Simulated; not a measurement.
# Preparing LaNbO4 (I4_1/a) as a host crystal, part 3 of 3

Aim: the runs on the perfect crystal LaNbO4 (I4_1/a) that a defect calculation needs first.

Plane-wave PAW DFT, LDA; single point of the host's primitive cell on a dense mesh (the session's first sound run).

So far: Starting point; Primitive cell on a dense mesh; Self-consistent run; Defect free supercell relaxed from its symmetric sites.

### 5. Defect free supercell relaxed from displaced atoms

This step: plane-wave PAW DFT, LDA; relaxation of the defect-free supercell from random displacements, a test of the host's stability.

The input, pristine.rattled/input.yaml:

```yaml
crystal:
  lattice:
    - [5.3268257964, 5.3268257964, 0.0]
    - [-5.3268257964, 5.3268257964, 0.0]
    - [0.0, 0.0, 11.3148860869]
  atoms:
    - { symbol: La, position: [0.0, 0.0, 0.0] }
    - { symbol: La, position: [0.0, 0.5, 0.5] }
    - { symbol: La, position: [0.5, 0.0, 0.5] }
    - { symbol: La, position: [0.5, 0.5, 0.0] }
    - { symbol: La, position: [0.25, 0.25, 0.25] }
    - { symbol: La, position: [0.25, 0.75, 0.75] }
    - { symbol: La, position: [0.75, 0.25, 0.75] }
    - { symbol: La, position: [0.75, 0.75, 0.25] }
    - { symbol: Nb, position: [0.0, 0.0, 0.5] }
    - { symbol: Nb, position: [0.0, 0.5, 0.0] }
    - { symbol: Nb, position: [0.5, 0.0, 0.0] }
    - { symbol: Nb, position: [0.5, 0.5, 0.5] }
    - { symbol: Nb, position: [0.25, 0.25, 0.75] }
    - { symbol: Nb, position: [0.25, 0.75, 0.25] }
    - { symbol: Nb, position: [0.75, 0.25, 0.25] }
    - { symbol: Nb, position: [0.75, 0.75, 0.75] }
    - { symbol: O, position: [0.2047196796, 0.0356139733, 0.4112414399] }
    - { symbol: O, position: [0.2047196796, 0.5356139733, 0.9112414399] }
    - { symbol: O, position: [0.7047196796, 0.0356139733, 0.9112414399] }
    - { symbol: O, position: [0.7047196796, 0.5356139733, 0.4112414399] }
    - { symbol: O, position: [0.2143860267, 0.4547196796, 0.6612414399] }
    - { symbol: O, position: [0.2143860267, 0.9547196796, 0.1612414399] }
    - { symbol: O, position: [0.7143860267, 0.4547196796, 0.1612414399] }
    - { symbol: O, position: [0.7143860267, 0.9547196796, 0.6612414399] }
    - { symbol: O, position: [0.2856139733, 0.0452803204, 0.6612414399] }
    - { symbol: O, position: [0.2856139733, 0.5452803204, 0.1612414399] }
    - { symbol: O, position: [0.7856139733, 0.0452803204, 0.1612414399] }
    - { symbol: O, position: [0.7856139733, 0.5452803204, 0.6612414399] }
    - { symbol: O, position: [0.2952803204, 0.4643860267, 0.4112414399] }
    - { symbol: O, position: [0.2952803204, 0.9643860267, 0.9112414399] }
    - { symbol: O, position: [0.7952803204, 0.4643860267, 0.9112414399] }
    - { symbol: O, position: [0.7952803204, 0.9643860267, 0.4112414399] }
    - { symbol: O, position: [0.4547196796, 0.2856139733, 0.8387585601] }
    - { symbol: O, position: [0.4547196796, 0.7856139733, 0.3387585601] }
    - { symbol: O, position: [0.9547196796, 0.2856139733, 0.3387585601] }
    - { symbol: O, position: [0.9547196796, 0.7856139733, 0.8387585601] }
    - { symbol: O, position: [0.4643860267, 0.2047196796, 0.0887585601] }
    - { symbol: O, position: [0.4643860267, 0.7047196796, 0.5887585601] }
    - { symbol: O, position: [0.9643860267, 0.2047196796, 0.5887585601] }
    - { symbol: O, position: [0.9643860267, 0.7047196796, 0.0887585601] }
    - { symbol: O, position: [0.0356139733, 0.2952803204, 0.0887585601] }
    - { symbol: O, position: [0.0356139733, 0.7952803204, 0.5887585601] }
    - { symbol: O, position: [0.5356139733, 0.2952803204, 0.5887585601] }
    - { symbol: O, position: [0.5356139733, 0.7952803204, 0.0887585601] }
    - { symbol: O, position: [0.0452803204, 0.2143860267, 0.8387585601] }
    - { symbol: O, position: [0.0452803204, 0.7143860267, 0.3387585601] }
    - { symbol: O, position: [0.5452803204, 0.2143860267, 0.3387585601] }
    - { symbol: O, position: [0.5452803204, 0.7143860267, 0.8387585601] }
basis:
  ecutwfc: 420
  xc_grid: 2
hamiltonian:
  xc: lda
kpoints:
  mp_grid: { grid: [1, 1, 1] }
scf:
  occupations: { method: fermi_dirac, width: 0.01 }
  max_iter: 80
output:
  forces: true
relax:
  f_tol: 0.01
  max_steps: 120
  random_displacement: { amplitude: 0.08, seed: 57 }
checkpoint:
  write: "../pristine.rattled.run"
  compress: false
  write_wavefunctions: false
  write_every: 100000
```

Run with:

```
$ dft run input.yaml --threads 4 --pin off --max-ram 7536MiB --backend cpu --events-out ev --progress --plain --runs-dir out
```

Numbers of over 12 decimals in the logs are rounded to 6 here.

The program printed:

```text
[...]
Crystal: 48 atoms, lattice volume = 642.121 Å³
Basis set: ecut = 420 eV, 12541 PW (Γ), exchange–correlation on 108×108×160 points (8 copies of the dense FFT grid, shifted against one another)
Bands: 240, of which v1, the nominal top of the filled ones, is band 192 counted from 1 (191 counted from 0)
Symmetry: 1 space group operations
k-points: 1
[...]
SCF iter   1: F=—  HF=-101987.862534 eV  |F-HF|=—  |Δ(HF+E_count)|=         —  Δρ=1.67e-2  dr2=1.63e0  ethr=1.77e-3  ⟨swp⟩=6.0  Hψ=1014  notcnv=0
[...]
SCF iter   8: F=-101987.489089 eV  HF=-101987.489089 eV  |F-HF|=1.25e-7  |Δ(HF+E_count)|=   5.65e-6  Δρ=1.25e-5  dr2=9.25e-7  ethr=6.51e-10  ⟨swp⟩=3.0  Hψ=829  notcnv=0
SCF 1 converged in 8 iterations: F = -101987.489089 eV  dr2 = 9.25e-7
[...]
relax step   1: F+E_penalty+E_count = -101987.48908863 eV  Δ(F+E_penalty+E_count) = +0.000e0 eV  max|allowed force component| = 4.834e0 eV/Å  Δτ_max = 0.0000 Å  (8 SCF iters, dr2 threshold 2.50e-6 eV, accepted)
[...]
relax step   2: F+E_penalty+E_count = -101988.80673653 eV  Δ(F+E_penalty+E_count) = -1.318e0 eV  max|allowed force component| = 1.659e0 eV/Å  Δτ_max = 0.1945 Å  (7 SCF iters, dr2 threshold 1.00e-4 eV, accepted)
relax step   3: F+E_penalty+E_count = -101989.93385089 eV  Δ(F+E_penalty+E_count) = -1.127e0 eV  max|allowed force component| = 2.544e-1 eV/Å  Δτ_max = 0.1275 Å  (7 SCF iters, dr2 threshold 1.00e-4 eV, accepted)
relax step   4: F+E_penalty+E_count = -101989.97196143 eV  Δ(F+E_penalty+E_count) = -3.811e-2 eV  max|allowed force component| = 1.062e-2 eV/Å  Δτ_max = 0.0645 Å  (7 SCF iters, dr2 threshold 4.04e-6 eV, accepted)
relax step   5: F+E_penalty+E_count = -101989.97196145 eV  Δ(F+E_penalty+E_count) = -1.790e-8 eV  max|allowed force component| = 1.052e-2 eV/Å  Δτ_max = 0.0000 Å  (3 SCF iters, accepted)
SCF iter   1: F=—  HF=-101989.974263 eV  |F-HF|=—  |Δ(HF+E_count)|=         —  Δρ=5.92e-4  dr2=1.03e-3  ethr=2.88e-6  ⟨swp⟩=3.0  Hψ=473  notcnv=0  defer=42
[...]
SCF iter   7: F=-101989.972314 eV  HF=-101989.972314 eV  |F-HF|=5.82e-11  |Δ(HF+E_count)|=   3.65e-8  Δρ=7.38e-7  dr2=3.76e-9  ethr=2.60e-11  ⟨swp⟩=2.0  Hψ=722  notcnv=0
SCF 6 converged in 7 iterations: F = -101989.972314 eV  dr2 = 3.76e-9
relax step   6: F+E_penalty+E_count = -101989.97231357 eV  Δ(F+E_penalty+E_count) = -3.521e-4 eV  max|allowed force component| = 1.758e-3 eV/Å  Δτ_max = 0.0085 Å  (7 SCF iters, accepted)
SCF converged after 7 iterations
Free energy (F): -101989.972314 eV
[...]
Internal energy: -101989.972314 eV  (E = F + TS)
E sigma→0 (E₀):  -101989.972314 eV
Fermi energy:    11.081363 eV
[...]
--- Forces (eV/Å), atoms counted from 1 ---
  atom   1  La    -0.00054376     0.00085420     0.00019210
  atom   2  La     0.00019748    -0.00002498    -0.00131423
  atom   3  La     0.00024720     0.00045189    -0.00013277
  atom   4  La    -0.00149228     0.00041005     0.00103345
  atom   5  La    -0.00074376    -0.00005528    -0.00023479
  atom   6  La     0.00040146    -0.00086319    -0.00107782
  atom   7  La     0.00069805     0.00055564    -0.00049107
  atom   8  La    -0.00059202     0.00028245     0.00070932
  atom   9  Nb    -0.00076675    -0.00005315    -0.00151304
  atom  10  Nb     0.00165712     0.00024902    -0.00004781
  atom  11  Nb    -0.00020292     0.00029959    -0.00006256
  atom  12  Nb     0.00001006    -0.00021018    -0.00095378
  atom  13  Nb    -0.00091144    -0.00028018    -0.00044138
  atom  14  Nb    -0.00001272     0.00057823     0.00130339
  atom  15  Nb     0.00082261     0.00084333     0.00110572
  atom  16  Nb    -0.00175802    -0.00116702    -0.00052859
  atom  17  O      0.00025401    -0.00022223    -0.00066856
  atom  18  O      0.00030566     0.00036010    -0.00032015
  atom  19  O     -0.00011345    -0.00005263    -0.00009840
  atom  20  O      0.00056821     0.00041157    -0.00005447
  atom  21  O     -0.00060046     0.00020848     0.00032796
  atom  22  O      0.00046748     0.00016581    -0.00073601
  atom  23  O      0.00039178     0.00000801    -0.00058073
  atom  24  O      0.00036269    -0.00048703     0.00030874
  atom  25  O      0.00003411     0.00099589     0.00004244
  atom  26  O      0.00075176    -0.00064034    -0.00052620
  atom  27  O      0.00021314     0.00048125    -0.00115769
  atom  28  O     -0.00112418     0.00001465     0.00013711
  atom  29  O     -0.00020281    -0.00060342    -0.00069374
  atom  30  O      0.00028900     0.00008405    -0.00015591
  atom  31  O     -0.00010701    -0.00038196    -0.00040645
  atom  32  O      0.00003762    -0.00024974    -0.00086501
  atom  33  O     -0.00028843    -0.00029197     0.00051378
  atom  34  O      0.00013618    -0.00019733     0.00128731
  atom  35  O      0.00035130    -0.00010473     0.00034077
  atom  36  O     -0.00049476     0.00090909    -0.00000496
  atom  37  O      0.00055271    -0.00069311    -0.00084199
  atom  38  O     -0.00043416     0.00022553     0.00124240
  atom  39  O     -0.00003252    -0.00011990     0.00071622
  atom  40  O      0.00041887    -0.00051748    -0.00002690
  atom  41  O     -0.00025285    -0.00010008     0.00030739
  atom  42  O     -0.00025009    -0.00030263     0.00040314
  atom  43  O      0.00094068    -0.00013908     0.00122295
  atom  44  O     -0.00003358    -0.00020940     0.00047973
  atom  45  O     -0.00068716    -0.00063405     0.00159697
  atom  46  O      0.00152660    -0.00040393    -0.00023243
  atom  47  O      0.00089273     0.00023821    -0.00034876
  atom  48  O     -0.00086798     0.00036954     0.00123729
  max |Σ_I F_I| component: 1.54e-5 eV/Å
--- Relaxed structure (6 steps of the walk, 6 accepted, 0 SCFs on fresh bases) ---
  F+E_penalty+E_count = -101989.97231357 eV   max|allowed force component| = 1.758e-3 eV/Å
  atoms:
    - { symbol: La, position: [0.000735, -0.000309, 0.000908] }
    - { symbol: La, position: [0.000696, 0.499680, 0.500913] }
    - { symbol: La, position: [0.500697, -0.000331, 0.500904] }
    - { symbol: La, position: [0.500747, 0.499661, 0.000895] }
    - { symbol: La, position: [0.250683, 0.249719, 0.250919] }
    - { symbol: La, position: [0.250772, 0.749646, 0.750924] }
    - { symbol: La, position: [0.750729, 0.249640, 0.750910] }
    - { symbol: La, position: [0.750698, 0.749718, 0.250914] }
    - { symbol: Nb, position: [0.000680, -0.000387, 0.500953] }
    - { symbol: Nb, position: [0.000763, 0.499764, 0.000924] }
    - { symbol: Nb, position: [0.500770, -0.000255, 0.000933] }
    - { symbol: Nb, position: [0.500657, 0.499621, 0.500917] }
    - { symbol: Nb, position: [0.250800, 0.249631, 0.750884] }
    - { symbol: Nb, position: [0.250621, 0.749724, 0.250888] }
    - { symbol: Nb, position: [0.750608, 0.249739, 0.250894] }
    - { symbol: Nb, position: [0.750846, 0.749619, 0.750894] }
    - { symbol: O, position: [0.205605, 0.038735, 0.413898] }
    - { symbol: O, position: [0.205711, 0.538578, 0.913824] }
    - { symbol: O, position: [0.705711, 0.038583, 0.913830] }
    - { symbol: O, position: [0.705592, 0.538704, 0.413868] }
    - { symbol: O, position: [0.211836, 0.454583, 0.663812] }
    - { symbol: O, position: [0.211741, 0.954714, 0.163843] }
    - { symbol: O, position: [0.711740, 0.454718, 0.163839] }
    - { symbol: O, position: [0.711832, 0.954582, 0.663837] }
    - { symbol: O, position: [0.289660, 0.044645, 0.663832] }
    - { symbol: O, position: [0.289626, 0.544782, 0.163821] }
    - { symbol: O, position: [0.789628, 0.044770, 0.163851] }
    - { symbol: O, position: [0.789727, 0.544637, 0.663842] }
    - { symbol: O, position: [0.295717, 0.460822, 0.413806] }
    - { symbol: O, position: [0.295835, 0.960680, 0.913875] }
    - { symbol: O, position: [0.795831, 0.460670, 0.913874] }
    - { symbol: O, position: [0.795734, 0.960778, 0.413857] }
    - { symbol: O, position: [0.455711, 0.288507, 0.838028] }
    - { symbol: O, position: [0.455614, 0.788805, 0.337866] }
    - { symbol: O, position: [0.955592, 0.288798, 0.337886] }
    - { symbol: O, position: [0.955727, 0.788473, 0.838064] }
    - { symbol: O, position: [0.461878, 0.204676, 0.088064] }
    - { symbol: O, position: [0.461701, 0.704626, 0.587906] }
    - { symbol: O, position: [0.961697, 0.204635, 0.587926] }
    - { symbol: O, position: [0.961865, 0.704693, 0.088050] }
    - { symbol: O, position: [0.039744, 0.294752, 0.087910] }
    - { symbol: O, position: [0.039600, 0.794673, 0.588063] }
    - { symbol: O, position: [0.539572, 0.294688, 0.588027] }
    - { symbol: O, position: [0.539758, 0.794730, 0.087902] }
    - { symbol: O, position: [0.045822, 0.210586, 0.837876] }
    - { symbol: O, position: [0.045722, 0.710906, 0.338054] }
    - { symbol: O, position: [0.545709, 0.210870, 0.338050] }
    - { symbol: O, position: [0.545848, 0.710551, 0.837869] }
```

Run time: 8.5 s. Hardware: 4 threads of Intel Xeon 6975P-C (Granite Rapids), shared host; peak memory 0.99 GiB.

The steps of the relaxation:

| step | energy less that of the first step (eV) | largest force component (eV/Å) |
| --- | --- | --- |
| 1 | 0.0000 | 4.8345 |
| 2 | -1.3176 | 1.6588 |
| 3 | -2.4448 | 0.2544 |
| 4 | -2.4829 | 0.0106 |
| 5 | -2.4829 | 0.0105 |
| 6 | -2.4832 | 0.0018 |

The atoms that moved most (Å, from the sites as typed, ahead of the random displacement, the mean shift of all atoms taken out):

| atom | dx | dy | dz | length |
| --- | --- | --- | --- | --- |
| O48 | 0.018 | -0.020 | -0.020 | 0.033 |
| O34 | -0.018 | 0.020 | -0.020 | 0.033 |
| O35 | -0.018 | 0.019 | -0.020 | 0.033 |
| O45 | 0.018 | -0.020 | -0.020 | 0.033 |
| O44 | 0.019 | 0.017 | -0.020 | 0.033 |
| O17 | -0.017 | 0.019 | 0.020 | 0.033 |
| O38 | -0.019 | -0.017 | -0.020 | 0.033 |
| O41 | 0.019 | 0.017 | -0.020 | 0.033 |

The relaxation ends 52 meV an atom lower than the displaced start, with a largest force component of 0.0018 eV/Å.

### 6. Results

```json
{
  "supercell relaxed in its symmetry less the displaced and relaxed one": "0.000 eV",
  "energy an atom at the zone centre alone less that on the dense mesh": "0.031 eV"
}
```

**Reading.** Step 4: First to last step the energy falls by 0.054 eV; the largest move, 0.032 Å, is that of O36 and 31 other atoms alike. Step 5: The energy fell by 2.483 eV from the randomly displaced start; against the sites as typed, O48 ends farthest off, by 0.03 Å, once the mean shift is taken out. The displaced cell ends within 0.01 eV of the symmetric one relaxed in its symmetry, so no lower structure shows in this supercell. All at zero temperature.

[Logs are printed without paths, hosts, clocks, repeated set-up lines and the standing remarks that a program may print on its own settings, such as how far it seeks lower states.]

[Hosts, paths, dates, database ids (printed as entryN), source tags and the programs' standing remarks are cut or masked in the printed files.]

[Runs of the host that timed out are not shown.]

[For some hosts the program warned that the k-mesh of the response run may be too coarse for force constants and the static dielectric constant; such warnings are not always shown.]
